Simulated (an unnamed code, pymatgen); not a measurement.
**La3Se4: relaxed cells against the measured structure**

A determination of La3Se4 (Inorganic Materials (USSR) (see: Izv.Akad.Nauk, Neorg.Mater.) 5 217 1969; from the Crystallography Open Database) has the symmetry I-43d by its coordinates and, in the standard setting, a = 9.0480 Å; the temperature isn't stated. Of 1 other database entry left by a screen for date, conditions and known doubts (one for each paper, copies merged, outliers from papers on other subjects dropped), 1 agrees within 0.3 % on the edges; its volume differs by +0.4 %. The runs start from another database entry of the same phase, one of these (a = 9.0600 Å). The calculations give a static lattice, without the thermal and zero-point expansion that the measured cell holds, so a cell somewhat smaller than measured can be the better one. How near does each level of theory come, and at what cost?

Program: the unnamed code. Level of theory: plane-wave DFT, scalar-relativistic, without spin-orbit coupling; levels PBEsol, LDA, PBEsol-D3(BJ) and r2SCAN-D4, program as each step says. Results are calculated unless marked as measured.

## 1. Starting point

It takes space group I-43d (No. 220, cubic). The conventional cell has a = 9.060 Å, b = 9.060 Å, c = 9.060 Å, α = 90.00°, β = 90.00°, γ = 90.00°. Nearest to La lie 8 Se at 3.06 to 3.22 Å. Se has 6 La at 3.06 to 3.22 Å nearest. Farther neighbours and most contacts between anions are not listed.

## 2. PBEsol, the base run

PBEsol is the base level; it sets the cell against which the other runs are read. The cutoff is 420 eV.

Contents of input.yaml:

```yaml
crystal:
  lattice:
    - [-4.53, 4.53, 4.53]
    - [4.53, -4.53, 4.53]
    - [4.53, 4.53, -4.53]
  atoms:
    - { symbol: La, position: [0.25, 0.625, 0.375] }
    - { symbol: La, position: [0.375, 0.25, 0.625] }
    - { symbol: La, position: [0.75, 0.875, 0.125] }
    - { symbol: La, position: [0.125, 0.75, 0.875] }
    - { symbol: La, position: [0.625, 0.375, 0.25] }
    - { symbol: La, position: [0.875, 0.125, 0.75] }
    - { symbol: Se, position: [0.15, 0.15, 0.15] }
    - { symbol: Se, position: [0.85, 0.5, 0.0] }
    - { symbol: Se, position: [0.5, 0.0, 0.35] }
    - { symbol: Se, position: [0.0, 0.85, 0.5] }
    - { symbol: Se, position: [0.35, 0.5, 0.0] }
    - { symbol: Se, position: [0.65, 0.65, 0.65] }
    - { symbol: Se, position: [0.0, 0.35, 0.5] }
    - { symbol: Se, position: [0.5, 0.0, 0.85] }
kpoints:
  mp_grid: { grid: [4, 4, 4] }
scf:
  occupations: { method: fermi_dirac, width: 0.05 }
hamiltonian:
  xc: pbesol
  pseudopotentials: { kind: paw, paw: { folder: soft_1 }, xc_functional: pbe }
relax:
  f_tol: 0.01
  max_steps: 60
  cell: { stress_tol: 0.02 }
output:
  forces: true
  stress: true
```

Run with:

```bash
dft run input.yaml --threads 4 --pin off --max-ram 8192MiB --backend cpu --events-out ev --progress --plain --runs-dir out
```

Numbers of over 12 decimals in the logs are rounded to 6 here.

The log of the run:

```text
Engine: dft, x86_64-unknown-linux-gnu
Pseudopotentials: kind: paw
Pseudopotential: La, paw, valence charge 11, recommended cutoff 420 eV (normal), soft_1/La.paw
Pseudopotential: Se, paw, valence charge 16, recommended cutoff 420 eV (normal), soft_1/Se.paw
Functional definition: PBEsol
  exchange = pbesol_x
  correlation = pbesol_c
Crystal: 14 atoms, lattice volume = 371.839 Å³
Basis set: ecut = 420 eV, 7155 PW (Γ), exchange–correlation on 108×108×108 points (8 copies of the dense FFT grid, shifted against one another)
Bands: 117, of which v1, the nominal top of the filled ones, is band 97 counted from 1 (96 counted from 0)
Symmetry: 24 space group operations
Space group: I-43d (ITA 220), of the structure as read, at distance tolerance 7.2e-5 Å
k-points: 8 of 64 (time reversal used)
Non-local potential: La, projectors of the file, l = 0: 3, l = 1: 2, l = 2: 2, l = 3: 3
Non-local potential: Se, projectors of the file, l = 0: 2, l = 1: 2, l = 2: 3, l = 3: 1
PAW form: soft (Blöchl's): semilocal exchange-correlation on the pseudo side does not see the compensation charge
PAW frozen core: La, regenerated for the run's functional, and the local potential with it (the file was generated under x = pbe(κ = 0.804, μ = 0.219515), c = pbe(β = 0.066725))
PAW frozen core: Se, regenerated for the run's functional, and the local potential with it (the file was generated under x = pbe(κ = 0.804, μ = 0.219515), c = pbe(β = 0.066725))
PAW one-centre angular grid: La, 590 points (default); XC on 64 Gauss nodes
PAW one-centre angular grid: Se, 590 points (default); XC on 64 Gauss nodes
Initial density: superposition of atomic densities (chi_scale 0.1, normalization cell, long waves kept (reshape's long-wave potential 0.00 eV rms))
Initial wavefunctions: pseudopotential atomic-orbital guess
Functional: x = pbesol(κ = 0.804, μ = 0.123457), c = pbesol(β = 0.046)
SCF iter   1: F=—  HF=-80399.812288 eV  |F-HF|=—  |Δ(HF+E_count)|=         —  Δρ=7.28e-2  dr2=4.19e1  ethr=3.10e-3  ⟨swp⟩=5.1  Hψ=3097  notcnv=0
preconditioner: auto → Kerker (q_TF=auto, 2.448 Å⁻¹)  [metal: Δε(μ)=0.032 eV  Ē_g=9.645 eV  σ=0.050 eV  W_gap=0.16  n_scr=86 (ndim 8)  ℏωp=19.4 eV  f_vac=0.000  D(μ)=27.14/eV (n_scr^D=320)]
SCF iter   2: F=—  HF=-80392.391719 eV  |F-HF|=—  |Δ(HF+E_count)|=    7.42e0  Δρ=2.46e-2  dr2=3.30e0  ethr=3.10e-3  ⟨swp⟩=4.6  Hψ=3414  notcnv=0
SCF iter   3: F=—  HF=-80391.395046 eV  |F-HF|=—  |Δ(HF+E_count)|=   9.97e-1  Δρ=1.22e-2  dr2=7.54e-1  ethr=1.70e-3  ⟨swp⟩=6.5  Hψ=1772  notcnv=0  defer=1
SCF iter   4: F=—  HF=-80391.171196 eV  |F-HF|=—  |Δ(HF+E_count)|=   2.24e-1  Δρ=2.80e-3  dr2=4.70e-2  ethr=3.89e-4  ⟨swp⟩=6.9  Hψ=1984  notcnv=0  defer=3
SCF iter   5: F=—  HF=-80391.167250 eV  |F-HF|=—  |Δ(HF+E_count)|=   3.95e-3  Δρ=1.22e-3  dr2=1.07e-2  ethr=2.42e-5  ⟨swp⟩=4.5  Hψ=2122  notcnv=0  defer=2
SCF iter   6: F=—  HF=-80391.164722 eV  |F-HF|=—  |Δ(HF+E_count)|=   2.53e-3  Δρ=4.21e-4  dr2=1.04e-3  ethr=5.53e-6  ⟨swp⟩=2.4  Hψ=1764  notcnv=0  defer=1
SCF iter   7: F=—  HF=-80391.164745 eV  |F-HF|=—  |Δ(HF+E_count)|=   2.29e-5  Δρ=1.03e-4  dr2=8.25e-5  ethr=5.39e-7  ⟨swp⟩=3.1  Hψ=1953  notcnv=0
SCF iter   8: F=—  HF=-80391.164664 eV  |F-HF|=—  |Δ(HF+E_count)|=   8.11e-5  Δρ=3.35e-5  dr2=7.25e-6  ethr=4.25e-8  ⟨swp⟩=3.1  Hψ=1892  notcnv=0
SCF iter   9: F=—  HF=-80391.164663 eV  |F-HF|=—  |Δ(HF+E_count)|=   8.44e-7  Δρ=6.75e-6  dr2=1.77e-7  ethr=3.74e-9  ⟨swp⟩=2.5  Hψ=1569  notcnv=0
SCF iter  10: F=-80391.164663 eV  HF=-80391.164663 eV  |F-HF|=7.71e-10  |Δ(HF+E_count)|=   8.19e-9  Δρ=1.59e-6  dr2=8.03e-9  ethr=5.15e-11  ⟨swp⟩=5.5  Hψ=4111  notcnv=0
SCF 1 converged in 10 iterations: F = -80391.164663 eV  dr2 = 8.03e-9
  greatest PAW one-centre occupation: 1.000 electrons in one spin orbital (limit 2), on the Se atom at site 12 (counted from 0), in its partial waves of l = 2
relax step   1: F+E_penalty+E_count = -80391.16466317 eV  Δ(F+E_penalty+E_count) = +0.000e0 eV  max|allowed force component| = 2.833e-2 eV/Å  Δτ_max = 0.0000 Å  P = -2.354 GPa  Ω = 371.839 Å³  (10 SCF iters, dr2 threshold 1.00e-7 eV, accepted)
[...]
relax step   2: F+E_penalty+E_count = -80391.15063498 eV  Δ(F+E_penalty+E_count) = +1.403e-2 eV  max|allowed force component| = 7.927e-2 eV/Å  Δτ_max = 0.0130 Å  P = +3.011 GPa  Ω = 345.901 Å³  energy of the carried Pulay correction = +1.481e-3 eV  (7 SCF iters, dr2 threshold 1.40e-6 eV, rejected (line search))
[...]
relax step   3: F+E_penalty+E_count = -80391.27059473 eV  Δ(F+E_penalty+E_count) = -1.059e-1 eV  max|allowed force component| = 2.171e-2 eV/Å  Δτ_max = 0.0181 Å  P = -0.136 GPa  Ω = 359.473 Å³  energy of the carried Pulay correction = +6.929e-4 eV  (10 SCF iters, accepted)
[...]
relax step   4: F+E_penalty+E_count = -80391.27231637 eV  Δ(F+E_penalty+E_count) = -1.722e-3 eV  max|allowed force component| = 6.709e-3 eV/Å  Δτ_max = 0.0069 Å  P = +0.043 GPa  Ω = 358.411 Å³  energy of the carried Pulay correction = +7.535e-4 eV  (7 SCF iters, dr2 threshold 4.59e-8 eV, accepted)
[...]
relax step   5: F+E_penalty+E_count = -80391.27243866 eV  Δ(F+E_penalty+E_count) = -1.223e-4 eV  max|allowed force component| = 2.786e-4 eV/Å  Δτ_max = 0.0023 Å  P = +0.002 GPa  Ω = 358.541 Å³  energy of the carried Pulay correction = +7.460e-4 eV  (6 SCF iters, dr2 threshold 4.59e-9 eV, accepted)
[...]
relax step   6: F+E_penalty+E_count = -80391.27168731 eV  Δ(F+E_penalty+E_count) = +7.514e-4 eV  max|allowed force component| = 2.840e-4 eV/Å  Δτ_max = 0.0000 Å  P = +0.002 GPa  Ω = 358.541 Å³  stress off target by 1.89e-3 GPa  SCF on the basis re-selected at this cell (its energy is not comparable with the rows above)  (5 SCF iters)
basis re-selected at this cell: Δ(F+E_penalty+E_count) = +7.514e-4 eV, ΔP = +0.000 GPa vs the last step (what re-selecting the basis moved, of the pressure what is left beyond the Pulay correction that the steps carried, after the strain that the cell walked since its last selection, with what the two solves' SCF thresholds leave and, on support functions, any second-order correction that the steps lacked; it is no m [...]
SCF converged after 5 iterations
Free energy (F): -80391.271687 eV
Harris-Foulkes:  -80391.271687 eV  (|F-HF|=1.46e-11)
Internal energy: -80391.157410 eV  (E = F + TS)
E sigma→0 (E₀):  -80391.214549 eV
Entropy (-TS):   -0.114277 eV (-8.163 meV/atom)
Fermi energy:    12.496803 eV
--- Per-component energies (eV) ---
  E_band       = -2869.883260
  E_kinetic    = 2014.147657
  E_local      = -22501.964685  (includes V_loc(G=0)·N_el)
  E_nonlocal   = -2282.906795
  E_hartree    = 11737.329262
  E_xc         = -1537.046533
  E_vxc        = -1603.531203  (∫ρ·V_xc dr)
  E_paw        = -48671.174069  (= ΣΔE_a)
  E_vpaw       = -1970.284096  (= ΣTr[D̂ρ^β])
  E_aug_tail   = -0.002922  (compensation charges beyond the density's cutoff)
  E_ewald      = -19158.621157
  E_core_change = 9.081832  (= ΣΔE_core)
  E_smearing   = -0.114277  (= −TS)
  E_closure    = 0.000000  (closes the sum)
  Σ components = -80391.271687   (vs F -80391.271687, Δ=0.00e0)
--- Forces (eV/Å), atoms counted from 1 ---
  atom   1  La     0.00000000    -0.00000000    -0.00000000
  atom   2  La    -0.00000000    -0.00000000     0.00000000
  atom   3  La     0.00000000    -0.00000000    -0.00000000
  atom   4  La     0.00000000     0.00000000     0.00000000
  atom   5  La    -0.00000000     0.00000000     0.00000000
  atom   6  La    -0.00000000     0.00000000    -0.00000000
  atom   7  Se     0.00028398     0.00028398     0.00028398
  atom   8  Se     0.00028398    -0.00028398    -0.00028398
  atom   9  Se    -0.00028398    -0.00028398     0.00028398
  atom  10  Se    -0.00028398     0.00028398    -0.00028398
  atom  11  Se     0.00028398    -0.00028398    -0.00028398
  atom  12  Se     0.00028398     0.00028398     0.00028398
  atom  13  Se    -0.00028398     0.00028398    -0.00028398
  atom  14  Se    -0.00028398    -0.00028398     0.00028398
  max |Σ_I F_I| component: 6.23e-18 eV/Å
--- Stress (GPa, compression-positive) ---
        0.001889       0.000000       0.000000
        0.000000       0.001889      -0.000000
        0.000000      -0.000000       0.001889
  P = ⅓ Tr σ = 0.0019 GPa (0.019 kbar)
--- Relaxed structure (5 steps of the walk, 4 accepted, 1 SCFs on fresh bases) ---
  F+E_penalty+E_count = -80391.27168731 eV   max|allowed force component| = 2.840e-4 eV/Å   (the final SCF, on the basis selected at the relaxed cell)
  cell:  # Å, volume = 358.5412 Å³
    - [-4.475343, 4.475343, 4.475343]
    - [4.475343, -4.475343, 4.475343]
    - [4.475343, 4.475343, -4.475343]
  atoms:
    - { symbol: La, position: [0.250000, 0.625, 0.375000] }
    - { symbol: La, position: [0.375, 0.25, 0.625000] }
    - { symbol: La, position: [0.750000, 0.875000, 0.125000] }
    - { symbol: La, position: [0.125000, 0.750000, 0.875000] }
    - { symbol: La, position: [0.625000, 0.375000, 0.250000] }
    - { symbol: La, position: [0.875000, 0.125000, 0.750000] }
    - { symbol: Se, position: [0.153490, 0.153490, 0.153490] }
    - { symbol: Se, position: [0.846510, 0.5, 0.0] }
    - { symbol: Se, position: [0.500000, 0.0, 0.346510] }
    - { symbol: Se, position: [0.0, 0.846510, 0.5] }
    - { symbol: Se, position: [0.346510, 0.500000, 0.0] }
    - { symbol: Se, position: [0.653490, 0.653490, 0.653490] }
    - { symbol: Se, position: [0.0, 0.346510, 0.500000] }
    - { symbol: Se, position: [0.5, 0.0, 0.846510] }
```

It took 71 s on 4 threads of Intel Xeon Platinum 8375C at 2.90GHz (Ice Lake), shared host; peak memory 1.3 GiB; 4.2 min of CPU time.

The PAW files were generated with PBE; the program regenerates their frozen core and local potential for this functional.

Relaxation path:

```csv
step,energy less that of the first step (eV),largest force component (eV/Å),pressure (GPa),volume (Å³)
1,0.0000,0.0283,-2.35,371.84
2,0.0140,0.0793,3.01,345.90
3,-0.1059,0.0217,-0.14,359.47
4,-0.1077,0.0067,0.04,358.41
5,-0.1078,0.0003,0.00,358.54
6*,-0.1070,0.0003,0.00,358.54
```

Relaxation steps marked * repeat the geometry before them on a plane-wave basis chosen anew for their cell, so energy and pressure can jump there. Relaxation step 2 was tried and not accepted.

The run keeps the 24 symmetry operations that it works with, so distortions that break them were not tested.

```csv
"conventional cell, symmetrised",before,after,change
a (Å),9.060,8.951,-1.2 %
b (Å),9.060,8.951,-1.2 %
c (Å),9.060,8.951,-1.2 %
volume (Å³/atom),26.56,25.61,-3.6 %
```

The atoms that moved most (Å, as changes of fractional coordinates times the final cell):

```csv
atom,dx,dy,dz,length
Se12,0.016,0.016,0.016,0.027
Se7,0.016,0.016,0.016,0.027
Se9,-0.016,-0.016,0.016,0.027
Se11,0.016,-0.016,-0.016,0.027
Se13,-0.016,0.016,-0.016,0.027
Se8,0.016,-0.016,-0.016,0.027
Se14,-0.016,-0.016,0.016,0.027
Se10,-0.016,0.016,-0.016,0.027
```

Final coordinates:

```cif
data_structure
_symmetry_space_group_name_H-M 'P 1'
_symmetry_Int_Tables_number 1
_cell_length_a 7.7515
_cell_length_b 7.7515
_cell_length_c 7.7515
_cell_angle_alpha 109.471
_cell_angle_beta 109.471
_cell_angle_gamma 109.471
_cell_volume 358.54
loop_
_atom_site_label
_atom_site_type_symbol
_atom_site_fract_x
_atom_site_fract_y
_atom_site_fract_z
_atom_site_occupancy
La1 La 0.25000 0.62500 0.37500 1
La2 La 0.37500 0.25000 0.62500 1
La3 La 0.75000 0.87500 0.12500 1
La4 La 0.12500 0.75000 0.87500 1
La5 La 0.62500 0.37500 0.25000 1
La6 La 0.87500 0.12500 0.75000 1
Se7 Se 0.15349 0.15349 0.15349 1
Se8 Se 0.84651 0.50000 0.00000 1
Se9 Se 0.50000 0.00000 0.34651 1
Se10 Se 0.00000 0.84651 0.50000 1
Se11 Se 0.34651 0.50000 0.00000 1
Se12 Se 0.65349 0.65349 0.65349 1
Se13 Se 0.00000 0.34651 0.50000 1
Se14 Se 0.50000 0.00000 0.84651 1
```

Conventional cell: a = 8.9507 Å (-1.08 %); volume 25.610 Å³ an atom.

PBEsol: volume error -3.2 %.

## 3. LDA

The local density approximation comes next; it usually gives cells that are too small.

input.yaml, as its differences from that of step 2:

```diff
@@ -25,3 +25,3 @@
 hamiltonian:
-  xc: pbesol
+  xc: lda
   pseudopotentials: { kind: paw, paw: { folder: soft_1 }, xc_functional: pbe }
```

The log of the run:

```text
[...]
Crystal: 14 atoms, lattice volume = 371.839 Å³
Basis set: ecut = 420 eV, 7155 PW (Γ)
Bands: 117, of which v1, the nominal top of the filled ones, is band 97 counted from 1 (96 counted from 0)
Symmetry: 24 space group operations
[...]
k-points: 8 of 64 (time reversal used)
[...]
- { symbol: La, position: [0.875, 0.125000, 0.75] }
    - { symbol: Se, position: [0.154160, 0.154160, 0.154160] }
    - { symbol: Se, position: [0.845840, 0.5, 0.0] }
    - { symbol: Se, position: [0.5, 0.0, 0.345840] }
    - { symbol: Se, position: [0.0, 0.845840, 0.5] }
    - { symbol: Se, position: [0.345840, 0.5, 0.0] }
    - { symbol: Se, position: [0.654160, 0.654160, 0.654160] }
    - { symbol: Se, position: [0.0, 0.345840, 0.5] }
    - { symbol: Se, position: [0.5, 0.0, 0.845840] }
[key lines of the parts left out:]
SCF converged after 6 iterations
Free energy (F): -79553.078408 eV
Fermi energy:    12.675017 eV
P = ⅓ Tr σ = 0.0063 GPa (0.063 kbar)
```

Elapsed: 45 s, on 4 threads; peak memory 1.4 GiB.

Conventional cell: a = 8.8801 Å (-1.86 %); volume 25.009 Å³ an atom.

LDA: volume error -5.5 %, against -3.2 % for PBEsol; the edges move by 0.79 % at most.

## 4. PBEsol, fixed cell

Holding the starting cell shows how hard the functional pushes on it, and relaxing the atoms shows whether the given positions are at rest.

input.yaml, as its differences from that of step 3:

```diff
@@ -25,3 +25,3 @@
 hamiltonian:
-  xc: lda
+  xc: pbesol
   pseudopotentials: { kind: paw, paw: { folder: soft_1 }, xc_functional: pbe }
@@ -30,3 +30,2 @@
   max_steps: 60
-  cell: { stress_tol: 0.02 }
 output:
```

The log of the run:

```text
[...]
- { symbol: La, position: [0.875, 0.125000, 0.75] }
    - { symbol: Se, position: [0.151993, 0.151993, 0.151993] }
    - { symbol: Se, position: [0.848007, 0.500000, 0.0] }
    - { symbol: Se, position: [0.5, 0.0, 0.348007] }
    - { symbol: Se, position: [0.0, 0.848007, 0.500000] }
    - { symbol: Se, position: [0.348007, 0.5, 0.0] }
    - { symbol: Se, position: [0.651993, 0.651993, 0.651993] }
    - { symbol: Se, position: [0.0, 0.348007, 0.5] }
    - { symbol: Se, position: [0.500000, 0.0, 0.848007] }
[key lines of the parts left out:]
SCF converged after 6 iterations
Free energy (F): -80391.167005 eV
Fermi energy:    11.987905 eV
P = ⅓ Tr σ = -2.4528 GPa (-24.528 kbar)
```

Run time: 13 s. Hardware: 4 threads; peak memory 1.2 GiB.

Fixed cell: the pressure is -2.5 GPa, so this level wants a smaller cell; atoms move by 0.016 Å at most.

[end of part 1 of 2]

[Logs are printed without paths, hosts, clocks, repeated set-up lines and the standing remarks that a program may print on its own settings, such as how far it seeks lower states.]

[Hosts, paths, dates, database ids (printed as entryN), source tags and the programs' standing remarks are cut or masked in the printed files.]

[Quantum ESPRESSO's closing line is left out.]
